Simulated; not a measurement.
## O_i (6-fold void) (−2) in a 56-atom cell of Na2MoO4 (Fd-3m)

One charge state (−2) of a self-interstitial in Na2MoO4 (Fd-3m), run in a cell of 56 host atoms with 1 O put in.

Main program and level: unnamed code; plane-wave PAW DFT, PBEsol; relaxation and single points of a defect supercell at fixed charge in a uniform background.

## 1. The starting structure

The cell holds 57 atoms: 16 Na, 8 Mo and 33 O. Its edges and angles: a = 9.086 Å, b = 9.086 Å, c = 9.086 Å, α = 90.0°, β = 90.0°, γ = 90.0°. It derives from Na2MoO4 (space group Fd-3m). Nearest the centre at fractional (0.397, 0.625, 0.353): O57 at 0.00 Å, O36 at 1.98 Å, O54 at 1.98 Å, Mo20 at 1.99 Å, Mo22 at 1.99 Å, O26 at 2.19 Å, O49 at 2.19 Å, O30 at 2.37 Å. The cell carries charge −2.

Known beforehand: the electronic dielectric constant, 2.94, and the static one, 6.43, from a response run on this crystal (DFPT, PBEsol) at that run's own cell.

The cell's shortest repeat is 9.1 Å.

## 2. Geometry, PBEsol

Random displacements of about 0.05 Å break the site symmetry at the start, so that the relaxation can reach a distorted minimum if there is one. Forces are taken at one point at (¼, ¼, ¼). The cell holds 2 electrons more than the neutral one, with a uniform background that keeps it neutral on the whole.

File qm2.relax/input.yaml:

```yaml
crystal:
  lattice:
    - [9.08573038, 0.0, 0.0]
    - [0.0, 9.08573038, 0.0]
    - [0.0, 0.0, 9.08573038]
  atoms:
    - { symbol: Na, position: [0.125, 0.125, 0.125] }
    - { symbol: Na, position: [0.125, 0.625, 0.625] }
    - { symbol: Na, position: [0.625, 0.125, 0.625] }
    - { symbol: Na, position: [0.625, 0.625, 0.125] }
    - { symbol: Na, position: [0.125, 0.375, 0.375] }
    - { symbol: Na, position: [0.125, 0.875, 0.875] }
    - { symbol: Na, position: [0.625, 0.375, 0.875] }
    - { symbol: Na, position: [0.625, 0.875, 0.375] }
    - { symbol: Na, position: [0.375, 0.375, 0.125] }
    - { symbol: Na, position: [0.375, 0.875, 0.625] }
    - { symbol: Na, position: [0.875, 0.375, 0.625] }
    - { symbol: Na, position: [0.875, 0.875, 0.125] }
    - { symbol: Na, position: [0.375, 0.125, 0.375] }
    - { symbol: Na, position: [0.375, 0.625, 0.875] }
    - { symbol: Na, position: [0.875, 0.125, 0.875] }
    - { symbol: Na, position: [0.875, 0.625, 0.375] }
    - { symbol: Mo, position: [0.0, 0.0, 0.5] }
    - { symbol: Mo, position: [0.0, 0.5, 0.0] }
    - { symbol: Mo, position: [0.5, 0.0, 0.0] }
    - { symbol: Mo, position: [0.5, 0.5, 0.5] }
    - { symbol: Mo, position: [0.25, 0.25, 0.75] }
    - { symbol: Mo, position: [0.25, 0.75, 0.25] }
    - { symbol: Mo, position: [0.75, 0.25, 0.25] }
    - { symbol: Mo, position: [0.75, 0.75, 0.75] }
    - { symbol: O, position: [0.36275759, 0.36275759, 0.86275759] }
    - { symbol: O, position: [0.36275759, 0.86275759, 0.36275759] }
    - { symbol: O, position: [0.86275759, 0.36275759, 0.36275759] }
    - { symbol: O, position: [0.86275759, 0.86275759, 0.86275759] }
    - { symbol: O, position: [0.38724241, 0.11275759, 0.11275759] }
    - { symbol: O, position: [0.38724241, 0.61275759, 0.61275759] }
    - { symbol: O, position: [0.88724241, 0.11275759, 0.61275759] }
    - { symbol: O, position: [0.88724241, 0.61275759, 0.11275759] }
    - { symbol: O, position: [0.11275759, 0.11275759, 0.38724241] }
    - { symbol: O, position: [0.11275759, 0.61275759, 0.88724241] }
    - { symbol: O, position: [0.61275759, 0.11275759, 0.88724241] }
    - { symbol: O, position: [0.61275759, 0.61275759, 0.38724241] }
    - { symbol: O, position: [0.11275759, 0.38724241, 0.11275759] }
    - { symbol: O, position: [0.11275759, 0.88724241, 0.61275759] }
    - { symbol: O, position: [0.61275759, 0.38724241, 0.61275759] }
    - { symbol: O, position: [0.61275759, 0.88724241, 0.11275759] }
    - { symbol: O, position: [0.13724241, 0.13724241, 0.86275759] }
    - { symbol: O, position: [0.13724241, 0.63724241, 0.36275759] }
    - { symbol: O, position: [0.63724241, 0.13724241, 0.36275759] }
    - { symbol: O, position: [0.63724241, 0.63724241, 0.86275759] }
    - { symbol: O, position: [0.13724241, 0.36275759, 0.63724241] }
    - { symbol: O, position: [0.13724241, 0.86275759, 0.13724241] }
    - { symbol: O, position: [0.63724241, 0.36275759, 0.13724241] }
    - { symbol: O, position: [0.63724241, 0.86275759, 0.63724241] }
    - { symbol: O, position: [0.38724241, 0.38724241, 0.38724241] }
    - { symbol: O, position: [0.38724241, 0.88724241, 0.88724241] }
    - { symbol: O, position: [0.88724241, 0.38724241, 0.88724241] }
    - { symbol: O, position: [0.88724241, 0.88724241, 0.38724241] }
    - { symbol: O, position: [0.36275759, 0.13724241, 0.63724241] }
    - { symbol: O, position: [0.36275759, 0.63724241, 0.13724241] }
    - { symbol: O, position: [0.86275759, 0.13724241, 0.13724241] }
    - { symbol: O, position: [0.86275759, 0.63724241, 0.63724241] }
    - { symbol: O, position: [0.397476, 0.625, 0.352524] }
  host:
    repeats: [1, 1, 1]
    atoms:
      - { symbol: Na, position: [0.125, 0.125, 0.125] }
      - { symbol: Na, position: [0.125, 0.625, 0.625] }
      # ... 54 more atoms of the perfect host
total_charge: -2
basis:
  ecutwfc: 420
  xc_grid: 2
hamiltonian:
  xc: pbesol
kpoints:
  mp_grid: { grid: [1, 1, 1], shift: [0.25, 0.25, 0.25] }
scf:
  occupations: { method: fixed }
  max_iter: 100
output:
  forces: true
  charged_corrections:
    epsilon: 2.94
    static_epsilon: 6.43
    defect_position: [0.397476, 0.625, 0.352524]
relax:
  f_tol: 0.02
  max_steps: 80
  random_displacement: { amplitude: 0.05, seed: 7891 }
checkpoint:
  write: "../qm2.relax.run"
  compress: false
  write_wavefunctions: true
  write_every: 100000
```

Launch:

```
> dft run input.yaml --threads 4 --pin off --max-ram 7536MiB --backend cpu --events-out ev --progress --plain --runs-dir out
```

Numbers of over 12 decimals in the logs are rounded to 6 here.

What it wrote:

```text
[... repeated set-up lines and file paths are left out, and long positions are rounded to six places ...]
Engine: dft, aarch64-unknown-linux-gnu
Pseudopotentials: kind: paw
Pseudopotential: Na, paw, valence charge 9, recommended cutoff 420 eV (normal), Na.paw
Pseudopotential: Mo, paw, valence charge 14, recommended cutoff 420 eV (normal), Mo.paw
Pseudopotential: O, paw, valence charge 6, recommended cutoff 420 eV (normal), O.paw
Functional definition: PBEsol
  exchange = pbesol_x
  correlation = pbesol_c
Crystal: 57 atoms, lattice volume = 750.032 Å³
Basis set: ecut = 420 eV, 14771 PW (Γ), exchange–correlation on 128×128×128 points (8 copies of the dense FFT grid, shifted against one another)
Bands: 285, of which v1, the nominal top of the filled ones, is band 228 counted from 1 (227 counted from 0)
Symmetry: 1 space group operations
k-points: 1
Non-local potential: Na, projectors of the file, l = 0: 3, l = 1: 2, l = 2: 1
Non-local potential: Mo, projectors of the file, l = 0: 3, l = 1: 2, l = 2: 2, l = 3: 1
Non-local potential: O, projectors of the file, l = 0: 2, l = 1: 2, l = 2: 1
PAW form: soft (Blöchl's): semilocal exchange-correlation on the pseudo side does not see the compensation charge
PAW frozen core: Na, regenerated for the run's functional, and the local potential with it (the file was generated under x = pbe(κ = 0.804, μ = 0.219515), c = pbe(β = 0.066725))
PAW frozen core: Mo, regenerated for the run's functional, and the local potential with it (the file was generated under x = pbe(κ = 0.804, μ = 0.219515), c = pbe(β = 0.066725))
PAW frozen core: O, regenerated for the run's functional, and the local potential with it (the file was generated under x = pbe(κ = 0.804, μ = 0.219515), c = pbe(β = 0.066725))
PAW one-centre angular grid: Na, 110 points (default); XC on 64 Gauss nodes
PAW one-centre angular grid: Mo, 590 points (default); XC on 64 Gauss nodes
PAW one-centre angular grid: O, 110 points (default); XC on 64 Gauss nodes
Initial density: superposition of atomic densities (neutral atoms scaled as one to the charged cell's electrons: chi_scale 0, normalization atom), corrected by the library's trained network
Initial wavefunctions: pseudopotential atomic-orbital guess
Functional: x = pbesol(κ = 0.804, μ = 0.123457), c = pbesol(β = 0.046)
SCF iter   1: F=—  HF=-81314.272316 eV  |F-HF|=—  |Δ(HF+E_count)|=         —  Δρ=2.94e-2  dr2=9.51e0  ethr=1.77e-3  ⟨swp⟩=4.0  Hψ=837  notcnv=0  defer=52
preconditioner: auto → Resta (q_TF=auto, 2.511 Å⁻¹)  ε∞=3.7  [insulator: Δε(μ)=1.649 eV  Ē_g=15.776 eV  n_scr=202 (ndim 8)  ℏωp=25.7 eV  f_vac=0.055  ε∞_Penn≈3.7]
SCF iter   2: F=—  HF=-81315.533898 eV  |F-HF|=—  |Δ(HF+E_count)|=    1.26e0  Δρ=8.51e-2  dr2=1.16e2  ethr=1.77e-3  ⟨swp⟩=2.0  Hψ=415  notcnv=0  defer=47  recentre
SCF iter   3: F=—  HF=-81313.542386 eV  |F-HF|=—  |Δ(HF+E_count)|=    1.99e0  Δρ=2.26e-2  dr2=7.08e0  ethr=1.77e-3  ⟨swp⟩=2.0  Hψ=449  notcnv=0  defer=45
SCF iter   4: F=—  HF=-81312.800784 eV  |F-HF|=—  |Δ(HF+E_count)|=   7.42e-1  Δρ=1.56e-2  dr2=4.24e0  ethr=1.55e-3  ⟨swp⟩=2.0  Hψ=306  notcnv=0  defer=44
SCF iter   5: F=—  HF=-81312.362832 eV  |F-HF|=—  |Δ(HF+E_count)|=   4.38e-1  Δρ=3.76e-2  dr2=1.75e1  ethr=9.31e-4  ⟨swp⟩=2.0  Hψ=410  notcnv=0  defer=51  recentre
SCF iter   6: F=—  HF=-81312.330312 eV  |F-HF|=—  |Δ(HF+E_count)|=   3.25e-2  Δρ=1.32e-2  dr2=2.72e0  ethr=9.31e-4  ⟨swp⟩=2.0  Hψ=404  notcnv=0  defer=46
SCF iter   7: F=—  HF=-81312.108590 eV  |F-HF|=—  |Δ(HF+E_count)|=   2.22e-1  Δρ=5.61e-3  dr2=5.77e-1  ethr=5.97e-4  ⟨swp⟩=2.0  Hψ=243  notcnv=0  defer=45
SCF iter   8: F=—  HF=-81312.080080 eV  |F-HF|=—  |Δ(HF+E_count)|=   2.85e-2  Δρ=5.51e-3  dr2=5.19e-1  ethr=1.26e-4  ⟨swp⟩=2.0  Hψ=305  notcnv=0  defer=47
SCF iter   9: F=—  HF=-81312.058392 eV  |F-HF|=—  |Δ(HF+E_count)|=   2.17e-2  Δρ=2.80e-3  dr2=1.24e-1  ethr=1.14e-4  ⟨swp⟩=1.0  Hψ=240  notcnv=0  defer=45
SCF iter  10: F=—  HF=-81312.056214 eV  |F-HF|=—  |Δ(HF+E_count)|=   2.18e-3  Δρ=2.64e-3  dr2=1.09e-1  ethr=2.72e-5  ⟨swp⟩=2.0  Hψ=245  notcnv=0  defer=46
SCF iter  11: F=—  HF=-81312.055109 eV  |F-HF|=—  |Δ(HF+E_count)|=   1.11e-3  Δρ=2.46e-3  dr2=8.57e-2  ethr=2.38e-5  ⟨swp⟩=2.0  Hψ=242  notcnv=0  defer=46
SCF iter  12: F=—  HF=-81312.054070 eV  |F-HF|=—  |Δ(HF+E_count)|=   1.04e-3  Δρ=1.92e-3  dr2=5.19e-2  ethr=1.88e-5  ⟨swp⟩=1.0  Hψ=240  notcnv=0  defer=45
SCF iter  13: F=—  HF=-81312.052787 eV  |F-HF|=—  |Δ(HF+E_count)|=   1.28e-3  Δρ=4.27e-4  dr2=2.55e-3  ethr=1.14e-5  ⟨swp⟩=1.0  Hψ=240  notcnv=0  defer=45
SCF iter  14: F=—  HF=-81312.059690 eV  |F-HF|=—  |Δ(HF+E_count)|=   6.90e-3  Δρ=9.02e-4  dr2=1.10e-2  ethr=5.59e-7  ⟨swp⟩=2.0  Hψ=339  notcnv=0  defer=45
SCF iter  15: F=—  HF=-81312.059507 eV  |F-HF|=—  |Δ(HF+E_count)|=   1.83e-4  Δρ=4.68e-4  dr2=3.22e-3  ethr=5.59e-7  ⟨swp⟩=1.0  Hψ=285  notcnv=0  defer=45
SCF iter  16: F=—  HF=-81312.059430 eV  |F-HF|=—  |Δ(HF+E_count)|=   7.71e-5  Δρ=5.20e-5  dr2=3.36e-5  ethr=5.59e-7  ⟨swp⟩=1.0  Hψ=240  notcnv=0  defer=45
SCF iter  17: F=—  HF=-81312.059429 eV  |F-HF|=—  |Δ(HF+E_count)|=   7.24e-7  Δρ=4.12e-5  dr2=2.68e-5  ethr=7.38e-9  ⟨swp⟩=2.0  Hψ=336  notcnv=0  defer=45
SCF iter  18: F=-81312.059428 eV  HF=-81312.059429 eV  |F-HF|=6.63e-7  |Δ(HF+E_count)|=   3.45e-7  Δρ=9.04e-6  dr2=9.87e-7  ethr=2.19e-9  ⟨swp⟩=2.0  Hψ=732  notcnv=0
SCF 1 converged in 18 iterations: F = -81312.059428 eV  dr2 = 9.87e-7
  greatest PAW one-centre occupation: 0.999 electrons in one spin orbital (limit 2), on the Na atom at site 15 (counted from 0), in its partial waves of l = 0
relax step   1: F+E_penalty+E_count = -81312.05942803 eV  Δ(F+E_penalty+E_count) = +0.000e0 eV  max|allowed force component| = 7.095e0 eV/Å  Δτ_max = 0.0000 Å  (18 SCF iters, dr2 threshold 1.00e-5 eV, accepted)
[... the SCF cycles and remarks between the steps are left out from here to the last step ...]
relax step   2: F+E_penalty+E_count = -81316.64646631 eV  Δ(F+E_penalty+E_count) = -4.587e0 eV  max|allowed force component| = 3.942e0 eV/Å  Δτ_max = 0.1948 Å  (8 SCF iters, dr2 threshold 1.00e-4 eV, accepted)
relax step   3: F+E_penalty+E_count = -81318.20464149 eV  Δ(F+E_penalty+E_count) = -1.558e0 eV  max|allowed force component| = 1.989e0 eV/Å  Δτ_max = 0.1996 Å  (7 SCF iters, dr2 threshold 1.00e-4 eV, accepted)
relax step   4: F+E_penalty+E_count = -81318.62040929 eV  Δ(F+E_penalty+E_count) = -4.158e-1 eV  max|allowed force component| = 4.652e-1 eV/Å  Δτ_max = 0.0844 Å  (7 SCF iters, dr2 threshold 1.00e-4 eV, accepted)
relax step   5: F+E_penalty+E_count = -81318.74890966 eV  Δ(F+E_penalty+E_count) = -1.285e-1 eV  max|allowed force component| = 3.578e-1 eV/Å  Δτ_max = 0.1228 Å  (8 SCF iters, dr2 threshold 1.35e-5 eV, accepted)
relax step   6: F+E_penalty+E_count = -81318.85268173 eV  Δ(F+E_penalty+E_count) = -1.038e-1 eV  max|allowed force component| = 1.656e-1 eV/Å  Δτ_max = 0.2000 Å  (7 SCF iters, dr2 threshold 8.00e-6 eV, accepted)
relax step   7: F+E_penalty+E_count = -81318.85985477 eV  Δ(F+E_penalty+E_count) = -7.173e-3 eV  max|allowed force component| = 2.356e-1 eV/Å  Δτ_max = 0.1547 Å  (8 SCF iters, dr2 threshold 5.87e-6 eV, accepted)
relax step   8: F+E_penalty+E_count = -81318.87423542 eV  Δ(F+E_penalty+E_count) = -1.438e-2 eV  max|allowed force component| = 2.608e-2 eV/Å  Δτ_max = 0.0579 Å  (6 SCF iters, dr2 threshold 1.19e-5 eV, accepted)
relax step   9: F+E_penalty+E_count = -81318.87916755 eV  Δ(F+E_penalty+E_count) = -4.932e-3 eV  max|allowed force component| = 4.845e-2 eV/Å  Δτ_max = 0.1071 Å  (10 SCF iters, accepted)
relax step  10: F+E_penalty+E_count = -81318.88042579 eV  Δ(F+E_penalty+E_count) = -1.258e-3 eV  max|allowed force component| = 3.865e-2 eV/Å  Δτ_max = 0.0167 Å  (8 SCF iters, accepted)
relax step  11: F+E_penalty+E_count = -81318.89934216 eV  Δ(F+E_penalty+E_count) = -1.892e-2 eV  max|allowed force component| = 1.620e-1 eV/Å  Δτ_max = 0.2000 Å  (9 SCF iters, dr2 threshold 9.51e-7 eV, accepted)
relax step  12: F+E_penalty+E_count = -81318.87455998 eV  Δ(F+E_penalty+E_count) = +2.478e-2 eV  max|allowed force component| = 3.633e-1 eV/Å  Δτ_max = 0.1751 Å  (8 SCF iters, dr2 threshold 1.67e-5 eV, rejected (line search))
relax step  13: F+E_penalty+E_count = -81318.90619754 eV  Δ(F+E_penalty+E_count) = -6.855e-3 eV  max|allowed force component| = 5.792e-2 eV/Å  Δτ_max = 0.0652 Å  (10 SCF iters, accepted)
relax step  14: F+E_penalty+E_count = -81318.90717035 eV  Δ(F+E_penalty+E_count) = -9.728e-4 eV  max|allowed force component| = 1.100e-2 eV/Å  Δτ_max = 0.0149 Å  (7 SCF iters, dr2 threshold 4.29e-7 eV, accepted)
iter 1 solved again at ethr=1.74e-10 eV; its pass at ethr=3.10e-3 eV (dr2=7.95e-7 eV) is discarded
SCF iter   1: F=—  HF=-81318.904728 eV  |F-HF|=—  |Δ(HF+E_count)|=         —  Δρ=1.57e-5  dr2=8.23e-7  ethr=1.74e-10  ⟨swp⟩=2.0  Hψ=867  notcnv=0  defer=41
SCF iter   2: F=—  HF=-81318.907170 eV  |F-HF|=—  |Δ(HF+E_count)|=   2.44e-3  Δρ=8.53e-6  dr2=3.17e-7  ethr=1.74e-10  ⟨swp⟩=3.0  Hψ=638  notcnv=0  defer=41
SCF iter   3: F=-81318.907170 eV  HF=-81318.907170 eV  |F-HF|=1.04e-7  |Δ(HF+E_count)|=   8.53e-8  Δρ=4.72e-6  dr2=8.52e-8  ethr=2.19e-11  ⟨swp⟩=2.0  Hψ=858  notcnv=0
SCF 15 converged in 3 iterations: F = -81318.907170 eV  dr2 = 8.52e-8
relax step  15: F+E_penalty+E_count = -81318.90717045 eV  Δ(F+E_penalty+E_count) = -9.927e-8 eV  max|allowed force component| = 1.103e-2 eV/Å  Δτ_max = 0.0000 Å  (3 SCF iters, accepted)
NSCF: frozen V_eff on 1 k-points
the band table was solved once a step of the walk had ended and its energy, with any forces and stress, was formed, with the checks that follow a solve (1102 applications of the Hamiltonian). They found nothing against the state; [...]
SCF converged after 3 iterations
Free energy (F): -81318.907170 eV
Harris-Foulkes:  -81318.907170 eV  (|F-HF|=1.04e-7)
Internal energy: -81318.907170 eV  (E = F + TS)
E sigma→0 (E₀):  -81318.907170 eV
Fermi energy:    6.037783 eV
--- Per-component energies (eV) ---
  E_band       = -5488.968120
  E_kinetic    = 11224.779478
  E_local      = -42014.764113  (includes V_loc(G=0)·N_el)
  E_nonlocal   = 4594.609544
  E_hartree    = 14682.068168
  E_xc         = -4482.254139
  E_vxc        = -5711.309737  (∫ρ·V_xc dr)
  E_paw        = -34221.581777  (= ΣΔE_a)
  E_vpaw       = -2946.494189  (= ΣTr[D̂ρ^β])
  E_aug_tail   = 0.081887  (compensation charges beyond the density's cutoff)
  E_ewald      = -31105.560215
  E_core_change = 3.713996  (= ΣΔE_core)
  E_smearing   = -0.000000  (= −TS)
  E_closure    = 0.000000  (closes the sum)
  E_deformation_potential = -28.192905  (in the stress; not in F)
  Σ components = -81318.907170   (vs F -81318.907170, Δ=0.00e0)
--- Forces (eV/Å), atoms counted from 1 ---
  atom   1  Na     0.00039066    -0.00035506    -0.00035140
  atom   2  Na    -0.00009888    -0.00141635    -0.00064600
  [... 1 atom left out ...]
  atom   4  Na     0.00070926    -0.00187903     0.00080441
  [... 15 atoms left out ...]
  atom  20  Mo     0.00581791    -0.00675103     0.00330921
  [... 1 atom left out ...]
  atom  22  Mo     0.01102782    -0.00976285     0.00787985
  [... 3 atoms left out ...]
  atom  26  O     -0.00196203     0.00193493     0.00350200
  [... 3 atoms left out ...]
  atom  30  O     -0.00070828     0.00059948     0.00256844
  [... 5 atoms left out ...]
  atom  36  O     -0.00317359    -0.00258865    -0.00168287
  [... 5 atoms left out ...]
  atom  42  O      0.00162861     0.00263163    -0.00050764
  [... 6 atoms left out ...]
  atom  49  O     -0.00142866     0.00208672    -0.00355294
  [... 4 atoms left out ...]
  atom  54  O     -0.00224349    -0.00181007    -0.00282231
  [... 2 atoms left out ...]
  atom  57  O     -0.00524555     0.00703848    -0.00674028
  max |Σ_I F_I| component: 1.84e-4 eV/Å
--- Charged-cell corrections in eV (Makov–Payne, q = -2.000 e, ε = 6.430) ---
  F (periodic)     = -81318.907170  (uncorrected; the corrections below are reported, never added to it)
  E_corr1          = +1.398672  (monopole, q²α_M/2εL)
  F Makov-Payne    = -81317.508499  (F + E_corr1; no measured alignment; for a localised charge, not one spread in a band: unchecked)
  no potential alignment in this run, which stands beside a crystal: run the host's input off dft write-host-input, and read the two finished runs by dft place-levels (neither reads a slab, a wire or a sheet, whose cell leaves a vacuum)
--- Band table (eV) ---
  k-point 0: bands = ["-56.0958", "-56.0596", "-56.0586", "-56.0582", [... 277 left out ...] "14.4548", "14.6387", "14.7221", "14.8205"]
--- Relaxed structure (15 steps of the walk, 14 accepted, 0 SCFs on fresh bases) ---
  F+E_penalty+E_count = -81318.90717045 eV   max|allowed force component| = 1.103e-2 eV/Å
  atoms:
    - { symbol: Na, position: [0.127062, 0.115048, 0.129708] }
    - { symbol: Na, position: [0.132264, 0.621609, 0.623406] }
    [... 1 atom left out ...]
    - { symbol: Na, position: [0.610353, 0.622015, 0.142151] }
    [... 15 atoms left out ...]
    - { symbol: Mo, position: [0.496716, 0.509157, 0.489916] }
    [... 1 atom left out ...]
    - { symbol: Mo, position: [0.263745, 0.744615, 0.254297] }
    [... 3 atoms left out ...]
    - { symbol: O, position: [0.338403, 0.897774, 0.357992] }
    [... 3 atoms left out ...]
    - { symbol: O, position: [0.387206, 0.613504, 0.621213] }
    [... 5 atoms left out ...]
    - { symbol: O, position: [0.679637, 0.565801, 0.434199] }
    [... 5 atoms left out ...]
    - { symbol: O, position: [0.143363, 0.633791, 0.364919] }
    [... 6 atoms left out ...]
    - { symbol: O, position: [0.387388, 0.377197, 0.386167] }
    [... 4 atoms left out ...]
    - { symbol: O, position: [0.337580, 0.641367, 0.100450] }
    [... 2 atoms left out ...]
    - { symbol: O, position: [0.451954, 0.657427, 0.340287] }
```

Run time: 4.1 min. Hardware: 4 threads of Arm Neoverse N1, shared host; peak memory 1.5 GiB.

Step by step:

```csv
step,energy less that of the first step (eV),largest force component (eV/Å)
1,0.0000,7.0946
2,-4.5870,3.9417
3,-6.1452,1.9885
4,-6.5610,0.4652
5,-6.6895,0.3578
6,-6.7933,0.1656
7,-6.8004,0.2356
8,-6.8148,0.0261
9,-6.8197,0.0485
10,-6.8210,0.0386
11,-6.8399,0.1620
12,-6.8151,0.3633
13,-6.8468,0.0579
14,-6.8477,0.0110
15,-6.8477,0.0110
```

Relaxation step 12 was tried and not accepted.

The atoms that moved most (Å, from the sites as typed, ahead of the random displacement, the mean shift of all atoms taken out):

| atom | dx | dy | dz | length |
| --- | --- | --- | --- | --- |
| O36 | 0.611 | -0.428 | 0.433 | 0.863 |
| O57 | 0.499 | 0.293 | -0.105 | 0.588 |
| Na11 | -0.347 | 0.179 | -0.180 | 0.430 |
| O54 | -0.225 | 0.036 | -0.328 | 0.400 |
| O26 | -0.218 | 0.317 | -0.037 | 0.386 |
| O39 | -0.277 | -0.085 | 0.086 | 0.303 |
| Na16 | 0.211 | 0.061 | -0.067 | 0.229 |
| Na8 | -0.130 | -0.179 | 0.030 | 0.224 |

The largest force component ends at 0.0110 eV/Å, within the tolerance of 0.02 eV/Å. The energy fell by 6.85 eV, counted from the randomly displaced start.

Neighbours of O57 at the end:

```
atom  distance (Å)
Mo20         1.957
Mo22         2.040
 Na4         2.327
 Na8         2.328
 O36         2.388
 O54         2.419
 O26         2.421
 O49         2.646
 O30         2.650
```

[end of part 1 of 2]

[Logs are printed without paths, hosts, clocks, repeated set-up lines and the standing remarks that a program may print on its own settings, such as how far it seeks lower states.]

[Hosts, paths, dates, database ids (printed as entryN), source tags and the programs' standing remarks are cut or masked in the printed files.]

[A defect's name tells the site on which it was built; relaxed atoms can leave that site.]

[For some hosts the program warned that the k-mesh of the response run may be too coarse for force constants and the static dielectric constant; such warnings are not shown here.]
